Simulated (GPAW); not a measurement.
Entries from a set of simulations; values are calculated unless marked as measured.

### TiO2 (Rutile): optical spectrum from first principles

It takes space group P4_2/mnm (No. 136, tetragonal). Conventional cell: a = 4.592 Å, b = 4.592 Å, c = 2.957 Å, α = 90.00°, β = 90.00°, γ = 90.00°. Nearest to Ti lie 6 O at 1.95 to 1.98 Å. Nearest to O lie 3 Ti at 1.95 to 1.98 Å. Farther neighbours and most contacts between anions are not listed.

```xyz
6
Lattice="4.5922 0.0000 0.0000 0.0000 4.5922 0.0000 0.0000 0.0000 2.9574" Properties=species:S:1:pos:R:3 pbc="T T T"
Ti    2.2961    2.2961    1.4787
Ti    0.0000    0.0000    0.0000
O     3.6965    0.8957    1.4787
O     3.1918    3.1918    0.0000
O     0.8957    3.6965    1.4787
O     1.4004    1.4004    0.0000
```

| Quantity | Value |
| --- | --- |
| method | DFT, LDA, plane-wave PAW (GPAW data sets), scalar-relativistic, RPA, optical limit (and 2 further levels or steps) |
| program | GPAW 26.7.0 |
| settings of one run | response mesh 7×7×10, line width 0.15 eV, local field cutoff 50 eV, cutoff 500 eV, RPA kernel |
| cost | 3 runs, 4 min in all on 1 thread of Arm Neoverse V1, shared host (the runs of this entry) |
| notes | In this version of GPAW the matrix elements of the optical limit are incomplete, which can lower ε − 1 by up to a tenth where first-row anions or d states rule, and shift it by more in d metals. Excitons and phonon-assisted transitions are missing; LDA gaps are as a rule too small, which pulls the onset down and ε∞ up. Distinct maxima of Im ε, read by a parabola through the highest points, lie at 3.77 eV (7.8), 4.40 eV (7.5), 7.62 eV (5.8) and 12.88 eV (1.8) for E ∥ x. |
| electronic dielectric constant ε∞, mean over x, y and z (by symmetry where fewer were run) (RPA) | 7.24 |
| main peak of Im epsilon, first axis | 3.77 eV |

At this level (LDA, RPA) TiO2 has a mean ε∞ = 7.24 and n = 2.64 at 1550 nm (E ∥ x), and Im ε peaks at 3.8 eV (E ∥ x). On the mesh the gap is 1.80 eV and the least direct gap 1.80 eV.

[Machine, clock and banner lines and Python warnings are left out of the logs.]

[Logs are printed without paths, hosts, clocks, repeated set-up lines and the standing remarks that a program may print on its own settings, such as how far it seeks lower states.]

[Hosts, paths, dates, database ids (printed as entryN), source tags and the programs' standing remarks are cut or masked in the printed files.]
